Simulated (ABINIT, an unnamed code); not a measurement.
# AlN (P6_3mc): response to strain, field and displacements, part 4 of 4

Wanted: the second derivatives of the energy of AlN (P6_3mc) by strain, field and displacement.

ABINIT 10.8.3; DFT LDA, scalar-relativistic, plane waves, PseudoDojo norm-conserving pseudopotentials.

So far. Step 6 (Zone-centre response): The acoustic modes at Γ come out as far as 0.4 cm⁻¹ from zero, where they should vanish, a small numerical error; the Born charges miss their sum rule by 0.0013 e, which is good. Step 7 (Modes with the sum rule): The rule moves no optical mode by more than 0.1 cm⁻¹.

The database entry behind the starting cell differs from later determinations by our own check (inner coordinate u about 0.002 short), so it need not match the best structure at ambient conditions.

**9. Finite strains in the unnamed code**

Finite strains of the cell give the same constants by another road.

This step: DFT LDA, scalar-relativistic, plane waves, PseudoDojo norm-conserving pseudopotentials (unnamed code).

input.yaml reads:

```yaml
crystal:
  lattice:
    - [3.1301856442, 0.0, 0.0]
    - [-1.5650928221, 2.7108202864, 0.0]
    - [0.0, 0.0, 5.0249849334]
  atoms:
    - { symbol: Al, position: [0.3333333333, 0.6666666667, -0.0005722245] }
    - { symbol: Al, position: [0.6666666667, 0.3333333333, 0.4994277755] }
    - { symbol: "N", position: [0.3333333333, 0.6666666667, 0.3805722245] }
    - { symbol: "N", position: [0.6666666667, 0.3333333333, 0.8805722245] }
kpoints:
  mp_grid: { grid: [9, 9, 4] }
hamiltonian:
  xc: lda
  pseudopotentials: { kind: nc, accuracy: standard }
scf:
  occupations: { method: fixed }
output:
  forces: true
  stress: true
  eigenvalues: true
basis:
  ecutwfc: 1387.781
elastic:
  mode: relaxed_ion
```

Launch:

```console
dft run input.yaml --threads 4 --pin off --max-ram 16384MiB --backend cpu --events-out ev --progress --plain --runs-dir out
```

Output:

```text
Engine: dft, aarch64-unknown-linux-gnu
Pseudopotentials: kind: nc
Pseudopotential: Al, nc, valence charge 3, recommended cutoff 598.650497 eV (normal), Al.nc.paw (PseudoDojo's, or run here from an input of PseudoDojo's; its table is named by hamiltonian.pseudopotentials.accuracy)
Pseudopotential: N, nc, valence charge 5, recommended cutoff 1142.878222 eV (normal), N.nc.paw (PseudoDojo's, or run here from an input of PseudoDojo's; its table is named by hamiltonian.pseudopotentials.accuracy)
Functional definition: SPW92
  exchange = slater_x
  correlation = pw_c
Crystal: 4 atoms, lattice volume = 42.639 Å³
Basis set: ecut = 1387.781 eV, 5047 PW (Γ)
Bands: 12, of which v1, the nominal top of the filled ones, is band 8 counted from 1 (7 counted from 0)
Symmetry: 12 space group operations
Space group: P63mc (ITA 186), of the structure as read, at distance tolerance 3.5e-5 Å
k-points: 36 of 324 (time reversal used)
Non-local potential: Al, projectors of the file, l = 0: 2, l = 1: 2, l = 2: 2
Non-local potential: N, projectors of the file, l = 0: 2, l = 1: 2
Initial density: superposition of atomic densities (chi_scale 0.1, normalization cell, long waves kept (reshape's long-wave potential 0.00 eV rms))
Initial wavefunctions: pseudopotential atomic-orbital guess
Functional: x = slater, c = lda
SCF iter   1: F=—  HF=-701.929011 eV  |F-HF|=—  |Δ(HF+E_count)|=         —  Δρ=1.40e-1  dr2=9.96e0  ethr=3.10e-3  ⟨swp⟩=5.0  Hψ=2476  notcnv=0  defer=70
preconditioner: auto → none  [insulator: Δε(μ)=5.467 eV  Ē_g=14.067 eV  n_scr=2 (ndim 8)  ℏωp=22.7 eV  f_vac=0.000  ε∞_Penn≈3.6]
SCF iter   2: F=—  HF=-699.387074 eV  |F-HF|=—  |Δ(HF+E_count)|=    2.54e0  Δρ=7.65e-2  dr2=1.54e0  ethr=3.10e-3  ⟨swp⟩=4.8  Hψ=1549  notcnv=0  defer=70
SCF iter   3: F=—  HF=-698.953242 eV  |F-HF|=—  |Δ(HF+E_count)|=   4.34e-1  Δρ=2.10e-2  dr2=9.77e-2  ethr=3.10e-3  ⟨swp⟩=2.3  Hψ=1027  notcnv=0  defer=70
SCF iter   4: F=—  HF=-698.929728 eV  |F-HF|=—  |Δ(HF+E_count)|=   2.35e-2  Δρ=1.34e-3  dr2=2.42e-4  ethr=6.11e-4  ⟨swp⟩=2.0  Hψ=524  notcnv=0  defer=72
SCF iter   5: F=—  HF=-698.929596 eV  |F-HF|=—  |Δ(HF+E_count)|=   1.32e-4  Δρ=1.67e-4  dr2=5.78e-6  ethr=1.52e-6  ⟨swp⟩=2.0  Hψ=727  notcnv=0  defer=72
SCF iter   6: F=—  HF=-698.929595 eV  |F-HF|=—  |Δ(HF+E_count)|=   8.00e-7  Δρ=1.53e-5  dr2=4.40e-8  ethr=3.61e-8  ⟨swp⟩=2.3  Hψ=649  notcnv=0  defer=39
SCF iter   7: F=—  HF=-698.929625 eV  |F-HF|=—  |Δ(HF+E_count)|=   2.91e-5  Δρ=1.89e-6  dr2=1.00e-9  ethr=2.75e-10  ⟨swp⟩=2.2  Hψ=714  notcnv=0  defer=6
SCF iter   8: F=—  HF=-698.929625 eV  |F-HF|=—  |Δ(HF+E_count)|=  3.60e-10  Δρ=2.64e-7  dr2=9.86e-12  ethr=6.27e-12  ⟨swp⟩=2.1  Hψ=705  notcnv=0  defer=6
SCF iter   9: F=—  HF=-698.929625 eV  |F-HF|=—  |Δ(HF+E_count)|=  1.14e-12  Δρ=4.14e-8  dr2=2.34e-13  ethr=6.16e-14 (applied; sched 1.00e-12)  ⟨swp⟩=2.6  Hψ=692  notcnv=0  defer=6
SCF iter  10: F=-698.929625 eV  HF=-698.929625 eV  |F-HF|=4.55e-13  |Δ(HF+E_count)|=  3.41e-13  Δρ=1.92e-9  dr2=1.09e-15  ethr=1.00e-12  ⟨swp⟩=6.8  Hψ=2608  notcnv=0
SCF 1 converged in 10 iterations: F = -698.929625 eV  dr2 = 1.09e-15
Crystal: 4 atoms, lattice volume = 42.468 Å³
Basis set: ecut = 1387.781 eV, 5007 PW (Γ)
Symmetry: 4 space group operations
k-points: 75 of 324 (time reversal used)
Initial density: handed on by an earlier stage of this run
Initial wavefunctions: pseudopotential atomic-orbital guess (no wavefunctions were taken with the density)
iter 1 solved again at ethr=2.45e-5 eV; its pass at ethr=3.10e-3 eV (dr2=3.92e-3 eV) is discarded
SCF iter   1: F=—  HF=-698.940229 eV  |F-HF|=—  |Δ(HF+E_count)|=         —  Δρ=3.60e-3  dr2=4.01e-3  ethr=2.45e-5  ⟨swp⟩=1.5  Hψ=6943  notcnv=0  defer=148
preconditioner: auto → none  [insulator: Δε(μ)=4.084 eV  Ē_g=12.842 eV  n_scr=4 (ndim 8)  ℏωp=22.8 eV  f_vac=0.000  ε∞_Penn≈4.2]
SCF iter   2: F=—  HF=-698.938937 eV  |F-HF|=—  |Δ(HF+E_count)|=   1.29e-3  Δρ=1.24e-3  dr2=5.83e-4  ethr=2.45e-5  ⟨swp⟩=2.0  Hψ=1559  notcnv=0  defer=150
SCF iter   3: F=—  HF=-698.938755 eV  |F-HF|=—  |Δ(HF+E_count)|=   1.81e-4  Δρ=5.23e-4  dr2=6.40e-5  ethr=3.64e-6  ⟨swp⟩=2.0  Hψ=1482  notcnv=0  defer=142
SCF iter   4: F=—  HF=-698.938728 eV  |F-HF|=—  |Δ(HF+E_count)|=   2.69e-5  Δρ=1.33e-4  dr2=4.01e-6  ethr=4.00e-7  ⟨swp⟩=2.2  Hψ=1500  notcnv=0  defer=1
SCF iter   5: F=—  HF=-698.938725 eV  |F-HF|=—  |Δ(HF+E_count)|=   3.61e-6  Δρ=1.91e-5  dr2=6.76e-8  ethr=2.50e-8  ⟨swp⟩=2.0  Hψ=1500  notcnv=0  defer=1
SCF iter   6: F=—  HF=-698.938754 eV  |F-HF|=—  |Δ(HF+E_count)|=   2.95e-5  Δρ=1.67e-6  dr2=3.83e-10  ethr=4.23e-10  ⟨swp⟩=2.0  Hψ=1501  notcnv=0
SCF iter   7: F=—  HF=-698.938754 eV  |F-HF|=—  |Δ(HF+E_count)|=  1.25e-10  Δρ=1.19e-7  dr2=1.24e-12  ethr=2.40e-12  ⟨swp⟩=2.1  Hψ=1505  notcnv=0
SCF iter   8: F=-698.938754 eV  HF=-698.938754 eV  |F-HF|=1.14e-13  |Δ(HF+E_count)|=  2.27e-13  Δρ=8.55e-9  dr2=2.17e-14  ethr=1.00e-12  ⟨swp⟩=5.0  Hψ=3599  notcnv=0
SCF 2 converged in 8 iterations: F = -698.938754 eV  dr2 = 2.17e-14
relax step   1: F+E_penalty+E_count = -698.93875424 eV  Δ(F+E_penalty+E_count) = +0.000e0 eV  max|allowed force component| = 3.569e-2 eV/Å  Δτ_max = 0.0000 Å  (8 SCF iters, accepted)
Initial wavefunctions: those handed on with the density
iter 1 solved again at ethr=7.68e-8 eV; its pass at ethr=3.10e-3 eV (dr2=1.23e-5 eV) is discarded
SCF iter   1: F=—  HF=-698.938788 eV  |F-HF|=—  |Δ(HF+E_count)|=         —  Δρ=1.55e-4  dr2=1.14e-5  ethr=7.68e-8  ⟨swp⟩=2.2  Hψ=5086  notcnv=0  defer=118
preconditioner: auto → none  [insulator: Δε(μ)=4.113 eV  Ē_g=12.857 eV  n_scr=4 (ndim 8)  ℏωp=22.8 eV  f_vac=0.000  ε∞_Penn≈4.1]
SCF iter   2: F=—  HF=-698.938782 eV  |F-HF|=—  |Δ(HF+E_count)|=   5.27e-6  Δρ=4.92e-5  dr2=7.55e-7  ethr=7.13e-8  ⟨swp⟩=2.2  Hψ=1438  notcnv=0
SCF iter   3: F=—  HF=-698.938811 eV  |F-HF|=—  |Δ(HF+E_count)|=   2.83e-5  Δρ=1.25e-5  dr2=2.26e-8  ethr=4.72e-9  ⟨swp⟩=2.4  Hψ=1421  notcnv=0
SCF iter   4: F=—  HF=-698.938811 eV  |F-HF|=—  |Δ(HF+E_count)|=   1.35e-9  Δρ=1.10e-6  dr2=1.54e-10  ethr=1.41e-10  ⟨swp⟩=1.5  Hψ=1063  notcnv=0
SCF iter   5: F=—  HF=-698.938811 eV  |F-HF|=—  |Δ(HF+E_count)|=  2.96e-11  Δρ=3.04e-7  dr2=3.39e-11  ethr=9.64e-13 (applied; sched 1.00e-12)  ⟨swp⟩=2.1  Hψ=1465  notcnv=0
SCF iter   6: F=—  HF=-698.938811 eV  |F-HF|=—  |Δ(HF+E_count)|=  9.89e-12  Δρ=5.84e-8  dr2=4.57e-13  ethr=2.12e-13 (applied; sched 1.00e-12)  ⟨swp⟩=2.1  Hψ=1396  notcnv=0
SCF iter   7: F=-698.938811 eV  HF=-698.938811 eV  |F-HF|=4.55e-13  |Δ(HF+E_count)|=  4.55e-13  Δρ=7.69e-9  dr2=9.18e-15  ethr=1.00e-12  ⟨swp⟩=4.9  Hψ=3181  notcnv=0
SCF 3 converged in 7 iterations: F = -698.938811 eV  dr2 = 9.18e-15
[...]
relax step   2: F+E_penalty+E_count = -698.92956664 eV  Δ(F+E_penalty+E_count) = -5.343e-6 eV  max|allowed force component| = 6.850e-5 eV/Å  Δτ_max = 0.0003 Å  (7 SCF iters, accepted)
relax step   3: F+E_penalty+E_count = -698.92956664 eV  Δ(F+E_penalty+E_count) = -3.406e-10 eV  max|allowed force component| = 1.665e-5 eV/Å  Δτ_max = 0.0000 Å  (5 SCF iters, accepted)
relax step   1: F+E_penalty+E_count = -698.92937018 eV  Δ(F+E_penalty+E_count) = +0.000e0 eV  max|allowed force component| = 1.737e-2 eV/Å  Δτ_max = 0.0000 Å  (9 SCF iters, accepted)
relax step   2: F+E_penalty+E_count = -698.92939156 eV  Δ(F+E_penalty+E_count) = -2.137e-5 eV  max|allowed force component| = 7.880e-5 eV/Å  Δτ_max = 0.0006 Å  (8 SCF iters, accepted)
relax step   3: F+E_penalty+E_count = -698.92939156 eV  Δ(F+E_penalty+E_count) = +7.572e-11 eV  max|allowed force component| = 9.894e-5 eV/Å  Δτ_max = 0.0000 Å  (6 SCF iters, rejected (line search))
SCF iter   1: F=—  HF=-698.929392 eV  |F-HF|=—  |Δ(HF+E_count)|=         —  Δρ=1.13e-6  dr2=8.77e-10  ethr=4.82e-11  ⟨swp⟩=5.1  Hψ=6474  notcnv=0  defer=1
SCF iter   2: F=—  HF=-698.929392 eV  |F-HF|=—  |Δ(HF+E_count)|=  2.60e-10  Δρ=4.43e-7  dr2=1.49e-10  ethr=5.48e-12  ⟨swp⟩=2.7  Hψ=2398  notcnv=0  defer=1
SCF iter   3: F=—  HF=-698.929392 eV  |F-HF|=—  |Δ(HF+E_count)|=  4.04e-11  Δρ=2.18e-7  dr2=1.30e-11  ethr=9.30e-13 (applied; sched 1.00e-12)  ⟨swp⟩=2.6  Hψ=1836  notcnv=0  defer=1
SCF iter   4: F=—  HF=-698.929392 eV  |F-HF|=—  |Δ(HF+E_count)|=  2.39e-12  Δρ=9.06e-8  dr2=2.71e-12  ethr=8.10e-14 (applied; sched 1.00e-12)  ⟨swp⟩=2.3  Hψ=1841  notcnv=0  defer=1
SCF iter   5: F=-698.929392 eV  HF=-698.929392 eV  |F-HF|=1.14e-13  |Δ(HF+E_count)|=  4.55e-13  Δρ=2.63e-8  dr2=8.65e-14  ethr=1.00e-12  ⟨swp⟩=3.8  Hψ=4963  notcnv=0
SCF 50 converged in 5 iterations: F = -698.929392 eV  dr2 = 8.65e-14
relax step   4: F+E_penalty+E_count = -698.92939156 eV  Δ(F+E_penalty+E_count) = -6.486e-10 eV  max|allowed force component| = 1.167e-5 eV/Å  Δτ_max = 0.0000 Å  (5 SCF iters, accepted)
iter 1 solved again at ethr=1.00e-12 eV; its pass at ethr=3.10e-3 eV (dr2=3.94e-12 eV) is discarded
SCF iter   1: F=—  HF=-698.929392 eV  |F-HF|=—  |Δ(HF+E_count)|=         —  Δρ=2.63e-8  dr2=8.67e-14  ethr=1.00e-12  ⟨swp⟩=2.2  Hψ=6848  notcnv=0  defer=1
SCF iter   2: F=-698.929392 eV  HF=-698.929392 eV  |F-HF|=3.41e-13  |Δ(HF+E_count)|=  1.14e-13  Δρ=1.27e-8  dr2=2.09e-14  ethr=1.00e-12  ⟨swp⟩=4.9  Hψ=4086  notcnv=0
SCF 51 converged in 2 iterations: F = -698.929392 eV  dr2 = 2.09e-14
SCF converged after 10 iterations
Free energy (F): -698.929625 eV
Harris-Foulkes:  -698.929625 eV  (|F-HF|=4.55e-13)
Internal energy: -698.929625 eV  (E = F + TS)
E sigma→0 (E₀):  -698.929625 eV
Fermi energy:    6.595068 eV
--- Per-component energies (eV) ---
  E_band       = 23.110050
  E_kinetic    = 443.901629
  E_local      = -439.711845  (includes V_loc(G=0)·N_el)
  E_nonlocal   = -38.815822
  E_hartree    = 153.858523
  E_xc         = -230.373889
  E_vxc        = -249.980959  (∫ρ·V_xc dr)
  E_ewald      = -587.788220
  E_smearing   = -0.000000  (= −TS)
  E_closure    = -0.000000  (closes the sum)
  Σ components = -698.929625   (vs F -698.929625, Δ=0.00e0)
--- Forces (eV/Å), atoms counted from 1 ---
  atom   1  Al    -0.00000000    -0.00000000     0.00002580
  atom   2  Al     0.00000000     0.00000000     0.00002580
  atom   3  N     -0.00000000     0.00000000    -0.00002579
  atom   4  N      0.00000000    -0.00000000    -0.00002579
  max |Σ_I F_I| component: 1.30e-8 eV/Å
--- Stress (GPa, compression-positive) ---
       -9.404289       0.000000       0.000000
        0.000000      -9.404289      -0.000000
        0.000000       0.000000      -9.404416
  P = ⅓ Tr σ = -9.4043 GPa (-94.043 kbar)
--- Band table (eV; the first three rows and the last of 36) ---
  k-point 0: bands = [... 4 lower, 5.7646, 6.4088, 6.4088, 6.5951, 10.6668, 13.0150, 16.8964, 17.4691]
  k-point 1: bands = [... 4 lower, 5.8543, 5.8543, 6.3098, 6.3098, 11.6081, 13.1400, 16.5642, 17.4479]
  k-point 2: bands = [... 4 lower, 6.0773, 6.0773, 6.0773, 6.0773, 12.8649, 12.8649, 16.5860, 16.5860]
  k-point 35: bands = [... 4 lower, 2.7839, 2.7839, 5.7990, 5.7990, 13.8399, 13.8399, 14.2051, 14.2051]
--- Elastic constants: 3 strain directions × 4 members + reference (group order 12) ---
  dense FFT box of the reference and of every strained cell: 40×40×64
  strains applied: 11, 33, 23; error gains: componentwise 1.00 (the most a stress slope's error grows in a printed constant), spectral 1.41 (1 for all six strains in a standard setting)
  C = ∂σ_k/∂η_j (tension-positive GPa; Voigt order 11 22 33 23 13 12):
       357.886    102.680     74.188      0.000      0.000      0.000
       102.680    357.886     74.188      0.000      0.000      0.000
        74.181     74.181    341.911      0.000      0.000      0.000
        -0.000     -0.000      0.000    114.485     -0.000      0.000
        -0.000      0.000      0.000      0.000    114.485      0.000
        -0.000      0.000     -0.000      0.000      0.000    127.603
  reference stress σ⁰ (GPa):      9.404      9.404      9.404      0.000     -0.000     -0.000
  C* (energy form; C + prestress term) asymmetry max|C*_kj − C*_jk| = 6.242e-3 GPa — a small one proves nothing (zero by symmetry where the batch's group is 432, −43m or m−3m); a large one is finite-difference/SCF noise where every solve meets its electron count
  moduli (Voigt/Reuss/Hill, GPa): K = 173.31/172.79/173.05   G = 125.09/124.25/124.67   E = 301.58   ν = 0.210
  mechanically stable: yes (min eigenvalue of sym C = 114.48 GPa)
  strain η (Voigt 11):  stress-route row diagonal C_11 = 357.89 GPa, energy-path curvature d²(F+E_count+ΔE)/dδ²/Ω₀ = 357.90 GPa
    cells at ±δ against ±2δ: C11 357.89 and 357.92 GPa, apart by 0.01 % of the column's largest entry
         δ    σ_11 (GPa)             F (eV)   n_scf  n_hpsi   n_pw
    -4.000e-3       7.9583        -698.9388685       2    9303   5018   relax 5 steps, max|allowed force component| 1.58e-5 eV/Å
    -2.000e-3       8.6850        -698.9344383       2    9370   5031   relax 3 steps, max|allowed force component| 1.85e-5 eV/Å
     2.000e-3      10.1166        -698.9244300       2    9139   5052   relax 3 steps, max|allowed force component| 6.10e-6 eV/Å
     4.000e-3      10.8217        -698.9188572       2    9233   5064   relax 3 steps, max|allowed force component| 1.30e-5 eV/Å
  strain η (Voigt 33):  stress-route row diagonal C_33 = 341.91 GPa, energy-path curvature d²(F+E_count+ΔE)/dδ²/Ω₀ = 341.91 GPa
    cells at ±δ against ±2δ: C33 341.89 and 341.84 GPa, apart by 0.02 % of the column's largest entry
         δ    σ_33 (GPa)             F (eV)   n_scf  n_hpsi   n_pw
    -4.000e-3       8.0354        -698.9389067       2    4465   5047   relax 4 steps, max|allowed force component| 2.38e-5 eV/Å
    -2.000e-3       8.7201        -698.9344491       2    4461   5047   relax 2 steps, max|allowed force component| 2.50e-5 eV/Å
     2.000e-3      10.0876        -698.9244383       2    4499   5056   relax 3 steps, max|allowed force component| 1.87e-6 eV/Å
     4.000e-3      10.7701        -698.9188880       2    4410   5071   relax 3 steps, max|allowed force component| 5.46e-6 eV/Å
  strain η (Voigt 23):  stress-route row diagonal C_44 = 114.48 GPa, energy-path curvature d²(F+E_count+ΔE)/dδ²/Ω₀ = 109.79 GPa
    cells at ±δ against ±2δ: C44 114.49 and 114.49 GPa, apart by 0.00 % of the column's largest entry
         δ    σ_23 (GPa)             F (eV)   n_scf  n_hpsi   n_pw
    -4.000e-3      -0.4579        -698.9293916       2   11718   5038   relax 3 steps, max|allowed force component| 4.09e-5 eV/Å
    -2.000e-3      -0.2290        -698.9295666       2   11842   5047   relax 2 steps, max|allowed force component| 2.35e-5 eV/Å
     2.000e-3       0.2290        -698.9295666       2   12060   5047   relax 3 steps, max|allowed force component| 1.66e-5 eV/Å
     4.000e-3       0.4579        -698.9293916       2   11768   5038   relax 4 steps, max|allowed force component| 1.17e-5 eV/Å
```

Run time: 2.5 min. Hardware: 4 threads of Arm Neoverse V1, shared host; peak memory 0.54 GiB.

This step gave:

- pressure: -9.404 GPa

The Voigt bulk modulus by finite strains is 173.3 GPa.

**10. The two compared**

The two runs side by side; ABINIT's constants with the pressure of -9.4 GPa added to the upper 3×3 block. Further quantities:

| quantity | ABINIT | unnamed code |
| --- | --- | --- |
| C11 (GPa) | 357.9 | 357.9 |
| C12 (GPa) | 102.7 | 102.7 |
| C13 (GPa) | 74.18 | 74.19 |
| C22 (GPa) | 357.9 | 357.9 |
| C23 (GPa) | 74.18 | 74.19 |
| C33 (GPa) | 341.9 | 341.9 |
| C44 (GPa) | 114.5 | 114.5 |
| C55 (GPa) | 114.5 | 114.5 |
| C66 (GPa) | 127.6 | 127.6 |

**11. Outcome**

```json
{"space group after relaxation": "P6_3mc", "volume per atom": "10.7 Å³", "highest optical zone-centre mode (no LO-TO term)": "698.1 cm⁻¹", "lowest optical zone-centre mode": "241.4 cm⁻¹", "highest mode moved by the LO-TO term": "872.4 cm⁻¹", "mean high-frequency dielectric constant": "4.51", "largest Born charge in size (third of the trace)": "2.57 e", "mean static dielectric constant": "8.88", "C11, C33, C44, C12 (relaxed ions)": "357.9, 341.9, 114.5, 102.7 GPa", "imaginary optical modes at the zone centre (no q mesh in this session)": "none"}
```

**Reading.** AlN (P6_3mc) has a bulk modulus of 173.3 GPa (Voigt mean, relaxed ions). Its largest piezoelectric constant is 1.3 C/m² in size. At the LDA level the optical modes of AlN (P6_3mc) at the zone centre (no LO-TO term) run from 241 to 698 cm⁻¹. All results are for a cell held at 102 % of the database volume, where the pressure is -9.4 GPa. Along the directions run, the highest mode that the macroscopic field moves lies at 872 cm⁻¹. Lattice motion raises the mean dielectric constant from 4.512 to 8.877. Letting the ions relax under strain lowers the stiffness by up to 62 GPa. Strain response and finite strains agree within 0.0 % of the largest constant. The Born charge of Al is 2.568 e against a formal charge of +3, somewhat under it. These are harmonic frequencies at zero temperature: anharmonic shifts and linewidths and thermal expansion are left out. The elastic constants are slopes of stress against strain: the pressure of -9.4 GPa has been added to the upper 3×3 block of the tensor that anaddb prints.

[Host names and launcher messages were left out of these logs when they were recorded.]

[Logs are printed without paths, hosts, clocks, repeated set-up lines and the standing remarks that a program may print on its own settings, such as how far it seeks lower states.]

[Hosts, paths, dates, database ids (printed as entryN), source tags and the programs' standing remarks are cut or masked in the printed files.]
